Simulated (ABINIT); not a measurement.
An input for ABINIT 10.8.3 (Li3OBr (Pm-3m)):

```
acell 3*1.0 Angstrom
rprim 
  3.948643000000 0.000000000000 0.000000000000
  0.000000000000 3.948643000000 0.000000000000
  0.000000000000 0.000000000000 3.948643000000
ntypat 3
znucl 3 35 8
natom 5
typat 1 1 1 2 3
xred 
  0.500000000000 0.000000000000 0.000000000000
  0.000000000000 0.000000000000 0.500000000000
  0.000000000000 0.500000000000 0.000000000000
  0.500000000000 0.500000000000 0.500000000000
  0.000000000000 0.000000000000 0.000000000000
pp_dirpath "pseudos"
pseudos "Li.upf, Br.upf, O.upf"
ecut 36
iscf -2
irdden 1
kptopt 0
nkpt 50
kpt 
  0.00000000 0.00000000 0.00000000
  0.00000000 0.06250000 0.00000000
  0.00000000 0.12500000 0.00000000
  0.00000000 0.18750000 0.00000000
  0.00000000 0.25000000 0.00000000
  0.00000000 0.31250000 0.00000000
  0.00000000 0.37500000 0.00000000
  0.00000000 0.43750000 0.00000000
  0.00000000 0.50000000 0.00000000
  0.06250000 0.50000000 0.00000000
  0.12500000 0.50000000 0.00000000
  0.18750000 0.50000000 0.00000000
  0.25000000 0.50000000 0.00000000
  0.31250000 0.50000000 0.00000000
  0.37500000 0.50000000 0.00000000
  0.43750000 0.50000000 0.00000000
  0.50000000 0.50000000 0.00000000
  0.43750000 0.43750000 0.00000000
  0.37500000 0.37500000 0.00000000
  0.31250000 0.31250000 0.00000000
  0.25000000 0.25000000 0.00000000
  0.18750000 0.18750000 0.00000000
  0.12500000 0.12500000 0.00000000
  0.06250000 0.06250000 0.00000000
  0.00000000 0.00000000 0.00000000
  0.06250000 0.06250000 0.06250000
  0.12500000 0.12500000 0.12500000
  0.18750000 0.18750000 0.18750000
  0.25000000 0.25000000 0.25000000
  0.31250000 0.31250000 0.31250000
  0.37500000 0.37500000 0.37500000
  0.43750000 0.43750000 0.43750000
  0.50000000 0.50000000 0.50000000
  0.43750000 0.50000000 0.43750000
  0.37500000 0.50000000 0.37500000
  0.31250000 0.50000000 0.31250000
  0.25000000 0.50000000 0.25000000
  0.18750000 0.50000000 0.18750000
  0.12500000 0.50000000 0.12500000
  0.06250000 0.50000000 0.06250000
  0.00000000 0.50000000 0.00000000
  0.50000000 0.50000000 0.50000000
  0.50000000 0.50000000 0.43750000
  0.50000000 0.50000000 0.37500000
  0.50000000 0.50000000 0.31250000
  0.50000000 0.50000000 0.25000000
  0.50000000 0.50000000 0.18750000
  0.50000000 0.50000000 0.12500000
  0.50000000 0.50000000 0.06250000
  0.50000000 0.50000000 0.00000000
istwfk *1
nband 18
nbdbuf 2
tolwfr 1e-08
nstep 40
prtwf 0
prtvol 0
indata_prefix "in"
outdata_prefix "out"
tmpdata_prefix "tmp"
```

```sh
OMP_NUM_THREADS=1 mpirun -n 4 abinit run.abi > log
```

Question: Estimate wall time and host memory on 4 MPI ranks of Arm Neoverse V2, shared host.

It took 17 s; on shared hardware allow 8.4 s to 34 s. Peak host memory was 0.32 GiB.

[Paths, hosts, dates, memory and timing lines, banners, echoed tables and standing remarks are left out of the program output.]

[Logs are printed without paths, hosts, clocks, repeated set-up lines and the standing remarks that a program may print on its own settings, such as how far it seeks lower states.]

[Runs of the session that timed out or met a known fault of the program may be left out.]

[Hosts, paths, dates, database ids (printed as entryN), source tags and the programs' standing remarks are cut or masked in the printed files.]

[G0W0 gaps are taken among the corrected bands and points alone; a level outside them can change the order at an edge.]

[Where the unnamed code stands beside ABINIT at settings called matched, ABINIT's density can come from a denser mesh and the files from another edition; pairs whose starting gaps differed by over 0.03 eV were left out, so agreement reads better than it is.]
